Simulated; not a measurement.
# The complex V_S-Sb_Al in SrAl2S4 (Cccm) at charge +1, part 2 of 2

How does the lattice of SrAl2S4 (Cccm) respond to V_S-Sb_Al at charge +1, and which states lie at the filling edge? The model is a cell of 56 host atoms with 1 site emptied and Sb put on another atom's site.

Plane-wave PAW DFT, PBEsol; relaxation and single points of a defect supercell at fixed charge in a uniform background.

So far: Set-up; Geometry, PBEsol.

**3. Single point**

Level of this step: plane-wave PAW DFT, PBEsol; single point of a charged defect supercell on the structure relaxed with PBEsol.

This run also reports how far each state near the gap is spread, and the spin density at the nuclei.

qp1_M1.point/input.yaml reads:

```yaml
crystal:
  checkpoint: "../qp1_M1.relax.run"
  host: checkpoint
total_charge: 1
basis:
  ecutwfc: 420
  xc_grid: 2
hamiltonian:
  xc: pbesol
kpoints:
  mp_grid: { grid: [1, 1, 1], shift: [0.25, 0.25, 0.25] }
magnetization:
  spin_polarized: true
  initial_magnetization: 1
  spin_locking: { lock_magnetization: hard }
scf:
  occupations: { method: fixed }
  max_iter: 80
output:
  forces: true
  eigenvalues: true
  charged_corrections:
    epsilon: [5.15, 4.65, 4.64]
    static_epsilon: [9.32, 8.46, 7.92]
    defect_position: [0.40014, 0.519295, 0.855177]
  eigenstates: { localisation: true }
  populations: true
  efg: {}
checkpoint:
  read: "../qp1_M1.relax.run"
  write: "../qp1_M1.point.run"
  compress: false
  write_wavefunctions: false
  write_every: 100000
```

Run with:

```bash
dft run input.yaml --threads 4 --pin off --max-ram 6594MiB --backend cpu --events-out ev --progress --plain --runs-dir out
```

Numbers of over 12 decimals in the logs are rounded to 6 here.

The log of the run:

```text
[...]
crystal.checkpoint: the structure is that of <dir>, a `relax` run, at its step 9: its result, under pbesol at a charge of 1 e; 55 atoms read, 0 with a starting moment; crystal.structure_sha256 for this input is
Sr, Sb: output.efg is read without spin–orbit coupling, which moves field gradients at and beside such atoms by some per cent and up to a factor of two; PAW files take it under magnetization.noncollinear and magnetization.spin_orbit
[...]
Crystal: 55 atoms, lattice volume = 1277.713 Å³
Basis set: ecut = 420 eV, 24919 PW (Γ), exchange–correlation on 200×162×160 points (8 copies of the dense FFT grid, shifted against one another)
Bands: 218, of which v1, the nominal top of the filled ones, is band 163 counted from 1 (162 counted from 0)
Symmetry: 1 space group operations
[...]
k-points: 1
[...]
Starting moments: Σ|m| = 1 μB on 55 of 55 sites; this step starts from the density that it was given
[...]
SCF iter   1: F=—  HF=-69729.073899 eV  |F-HF|=—  |Δ(HF+E_count)|=         —  Δρ=2.42e-7 (↑2.42e-7 ↓2.37e-7)  dr2=7.08e-9  dr2_m=3.91e-11  M=1.000 μB ∫|m|=1.068 μB  β_m=0.30  ethr=6.92e-12  ⟨swp⟩=4.0  Hψ=1051  notcnv=0
[...]
SCF iter   2: F=-69729.073899 eV  HF=-69729.073899 eV  |F-HF|=4.96e-9  |Δ(HF+E_count)|=   2.42e-9  Δρ=1.89e-7 (↑1.89e-7 ↓1.89e-7)  dr2=4.46e-9  dr2_m=2.25e-11  M=1.000 μB ∫|m|=1.068 μB  ethr=2.18e-12  ⟨swp⟩=2.0  Hψ=692  notcnv=0
SCF 1 converged in 2 iterations: F = -69729.073899 eV  dr2 = 4.46e-9
[...]
SCF converged after 2 iterations
Magnetization: 1.0000 μB (163.0000 up, 162.0000 down)
Absolute magnetization: 1.0703 μB (∫|ρ↑−ρ↓|, with the PAW one-centre terms)
[...]
Per-site moments (μB) at R_I (Å): [(0.00478886, 1.231995), (0.000291365, 1.269078), (0.00210207, 1.253916), [... 52 left out ...]
Free energy (F): -69729.073899 eV
[...]
Internal energy: -69729.073899 eV  (E = F + TS)
E sigma→0 (E₀):  -69729.073899 eV
Fermi energy:    6.106944 (↑ 6.106944, ↓ 4.389072) eV
[...]
--- Forces (eV/Å), atoms counted from 1 ---
  atom   1  Sr     0.00083308     0.00041118     0.00156014
  atom   2  Sr    -0.00065204     0.00188305    -0.00034806
  [... 3 atoms left out ...]
  atom   6  Sr    -0.00189144     0.00260431     0.00342007
  [... 2 atoms left out ...]
  atom   9  Al     0.00940225    -0.00271146     0.00016412
  [... 2 atoms left out ...]
  atom  12  Al     0.00920757     0.00029617     0.00688970
  [... 1 atom left out ...]
  atom  14  Sb    -0.00605184    -0.00767180    -0.00292871
  [... 10 atoms left out ...]
  atom  25  S     -0.01840753    -0.02548045    -0.00256197
  atom  26  S     -0.00065776    -0.00468705    -0.00042474
  [... 3 atoms left out ...]
  atom  30  S     -0.00442412     0.01724177    -0.00008699
  [... 1 atom left out ...]
  atom  32  S      0.00372354     0.00795945    -0.00164516
  [... 15 atoms left out ...]
  atom  48  S     -0.00772343    -0.00242645    -0.00191083
  atom  49  S     -0.00026402     0.00243630    -0.00031307
  [... 6 atoms left out ...]
  max |Σ_I F_I| component: 1.10e-5 eV/Å
--- PAW observables at the nuclei: V_zz in 10²¹ V/m², potentials from the cell's mean, atoms counted from 1 ---
  [... 10 lines on atoms farther from the defect left out ...]
  atom   6  Sr V_zz =    +4.687168   η = 0.7006   by run symmetry: allowed
            electrostatic potential = -5506.182117 V   contact ρ = 400380.959243 e/Å³   contact ρ_s (e/Å³): all electrons +0.048698, valence +0.048469
  [... 4 lines on atoms farther from the defect left out ...]
  atom   9  Al V_zz =    -1.086324   η = 0.6446   by run symmetry: allowed
[...]
atom  12  Al V_zz =    +2.449443   η = 0.8843   by run symmetry: allowed
[...]
atom  14  Sb V_zz =   -22.098820   η = 0.6996   by run symmetry: allowed
[...]
atom  25  S  V_zz =    +8.903415   η = 0.7425   by run symmetry: allowed
[...]
atom  26  S  V_zz =    -5.175813   η = 0.4893   by run symmetry: allowed
[...]
atom  30  S  V_zz =   +12.159968   η = 0.7046   by run symmetry: allowed
[...]
atom  32  S  V_zz =    -6.068800   η = 0.2492   by run symmetry: allowed
[...]
atom  48  S  V_zz =   +10.936147   η = 0.7869   by run symmetry: allowed
[...]
atom  49  S  V_zz =    -5.712660   η = 0.4510   by run symmetry: allowed
[...]
F Makov-Payne    = n/a  (the rows are of the electrons' constant alone; dft place-levels tells what screens the charge)
[...]
--- Band table (eV) ---
[...]
--- Löwdin populations: 55 sites ---
  site symbol       q [e]    m [muB]
     0     Sr      8.3151     0.0008
     1     Sr      8.3274     0.0003
  [... 3 atoms left out ...]
     5     Sr      8.3176     0.0024
  [... 2 atoms left out ...]
     8     Al      2.4624     0.0015
  [... 2 atoms left out ...]
    11     Al      2.6562     0.3938
  [... 1 atom left out ...]
    13     Sb     14.3615     0.1794
  [... 10 atoms left out ...]
    24      S      6.5503     0.1846
    25      S      6.5690     0.0074
  [... 3 atoms left out ...]
    29      S      6.5146     0.0111
  [... 1 atom left out ...]
    31      S      6.5700    -0.0005
  [... 15 atoms left out ...]
    47      S      6.4862     0.0523
    48      S      6.5746    -0.0006
  [... 6 atoms left out ...]
  spilling = 0.011954 (of n_electrons = 325.000000)
```

Elapsed: 27 s, on 4 threads of Arm Neoverse V2, shared host; peak memory 2.9 GiB; 1.7 min of CPU time.

From eigenstates.tsv, first k-point; energies on the run's zero. The participation number counts the atoms that a state is spread over, of 55; bands count from 0.

| spin | band | energy (eV) | occupation | participation | largest share on | share |
| --- | --- | --- | --- | --- | --- | --- |
| down | 156 | 4.051 | 1.00 | 25.8 | S42 | 0.08 |
| down | 157 | 4.162 | 1.00 | 20.5 | S54 | 0.09 |
| down | 158 | 4.242 | 1.00 | 21.8 | S47 | 0.12 |
| down | 159 | 4.282 | 1.00 | 22.3 | S53 | 0.11 |
| down | 160 | 4.357 | 1.00 | 23.2 | S44 | 0.07 |
| down | 161 | 4.389 | 1.00 | 21.2 | S51 | 0.07 |
| down | 162 | 6.696 | 0.00 | 7.1 | Al12 | 0.24 |
| down | 163 | 7.306 | 0.00 | 5.7 | Sb14 | 0.36 |
| down | 164 | 7.637 | 0.00 | 6.4 | Sb14 | 0.33 |
| down | 165 | 8.489 | 0.00 | 38.3 | Al12 | 0.07 |
| down | 166 | 8.521 | 0.00 | 44.2 | Sr6 | 0.04 |
| up | 157 | 4.148 | 1.00 | 19.8 | S54 | 0.10 |
| up | 158 | 4.231 | 1.00 | 20.0 | S47 | 0.13 |
| up | 159 | 4.269 | 1.00 | 24.0 | S53 | 0.11 |
| up | 160 | 4.355 | 1.00 | 23.0 | S44 | 0.07 |
| up | 161 | 4.388 | 1.00 | 20.9 | S51 | 0.07 |
| up | 162 | 6.107 | 1.00 | 6.7 | Al12 | 0.29 |
| up | 163 | 7.189 | 0.00 | 5.8 | Sb14 | 0.36 |
| up | 164 | 7.562 | 0.00 | 6.4 | Sb14 | 0.33 |
| up | 165 | 8.331 | 0.00 | 16.8 | Sb14 | 0.15 |
| up | 166 | 8.501 | 0.00 | 41.3 | Sr8 | 0.06 |
| up | 167 | 8.595 | 0.00 | 42.4 | Sr6 | 0.06 |

Under PBEsol at one point at (¼, ¼, ¼), the highest filled state is spin up, spread over 7 of 55 atoms, and the lowest empty one, 0.59 eV above it, is spin down, spread over 7 of 55 atoms.

Valence electrons by atom (Löwdin), nearest atoms first, with the excess over far atoms of the same element, which can also hold differences between inequivalent host sites (the log counts sites from 0):

| atom | distance from the centre (Å) | electrons | excess |
| --- | --- | --- | --- |
| Sb14 | 0.70 | 14.361 | - |
| Al12 | 2.51 | 2.656 | 0.208 |
| S48 | 2.64 | 6.486 | -0.076 |
| S30 | 2.72 | 6.515 | -0.047 |
| S25 | 3.21 | 6.550 | -0.012 |
| S49 | 3.37 | 6.575 | 0.013 |
| Sr6 | 3.43 | 8.318 | 0.002 |
| S32 | 3.53 | 6.570 | 0.008 |

The largest moments in the atoms' spheres: S25 0.11, Al12 0.08, Sb14 0.07, S48 0.03, S28 0.02, S31 0.02 μB.

Contact couplings A = (2/3) μ0 ge μB gN μN ρs / (2S h), for each element's most abundant magnetic isotope:

| atom | isotope | distance from the centre (Å) | contact spin density (e/Å³) | A (MHz) |
| --- | --- | --- | --- | --- |
| Sb14 | 121Sb | 0.70 | 16.1 | 2573.0 |
| Al12 | 27Al | 2.51 | 2.38 | 410.8 |
| S25 | 33S | 3.21 | 0.699 | 35.6 |
| Al10 | 27Al | 5.44 | 0.166 | 28.7 |
| S29 | 33S | 6.23 | 0.378 | 19.2 |
| Al24 | 27Al | 6.13 | 0.0780 | 13.5 |
| S26 | 33S | 3.64 | 0.185 | 9.4 |
| S31 | 33S | 4.36 | 0.158 | 8.0 |
| S28 | 33S | 4.05 | 0.145 | 7.4 |
| Al13 | 27Al | 5.63 | 0.0371 | 6.4 |

From the caveats of place-levels on the PBEsol run of this state at one point at (¼, ¼, ¼), each cut to its opening words:

- charge +1 (1 μB): how wide its charge is, is not read beside other atoms or cores, and a band state would take no correction
- charge +1 (1 μB): its displacements don't fall off away from the defect: farther atoms stand 0.029 Å off the host's places
- charge +1 (1 μB): flagged: stability check not made

**4. Summary of results**

```yaml
charge: +1
total_moment: 1.00 μB, locked in the input
energy_gained_in_the_first_finished_relaxation_of_this_state_as_set_up: 2.69 eV, from the randomly displaced start
largest_displacement_from_the_ideal_sites: 0.58 Å
atoms_nearest_to_the_centre: Sb 0.70, Al 2.51, S 2.64, S 2.72, S 3.21, S 3.37, Sr 3.43 Å
highest_filled_state_at_the_first_k_point: spin up, spread over 7 of 55 atoms
lowest_empty_state_at_the_first_k_point: 0.59 eV above it, spin down, spread over 7 of 55 atoms
largest_contact_hyperfine_coupling: 2573 MHz (121Sb, Sb14)
```

**Reading.** At charge +1 the cell relaxes by 2.69 eV from its start (a figure that depends in part on that start) in its first finished relaxation; after the last one (PBEsol) atoms stand up to 0.58 Å from the ideal sites; at the first k-point the highest filled state is spread over 7 of 55 atoms and the lowest empty one lies 0.59 eV above it. place-levels (PBEsol) holds charge +1 at 1 μB, and puts (+2/+1) at 1.80 eV (no change of the lowest state) and (+1/0) at 1.73 eV (no change of the lowest state) above the valence top, with a gap of 3.80 eV. The energy fell by 2.688 eV from the randomly displaced start; against the sites as typed, Sb14 ends farthest off, by 0.58 Å, once the mean shift is taken out. What this leaves open: one k-point off the zone centre stands for the whole zone; PBEsol makes the gap too small and tends to spread out bound carriers; spin–orbit coupling, which can matter with heavy atoms, is left out.

[Logs are printed without paths, hosts, clocks, repeated set-up lines and the standing remarks that a program may print on its own settings, such as how far it seeks lower states.]

[Hosts, paths, dates, database ids (printed as entryN), source tags and the programs' standing remarks are cut or masked in the printed files.]

[A defect's name tells the site on which it was built; relaxed atoms can leave that site.]

[For some hosts the program warned that the k-mesh of the response run may be too coarse for force constants and the static dielectric constant; such warnings are not shown here.]
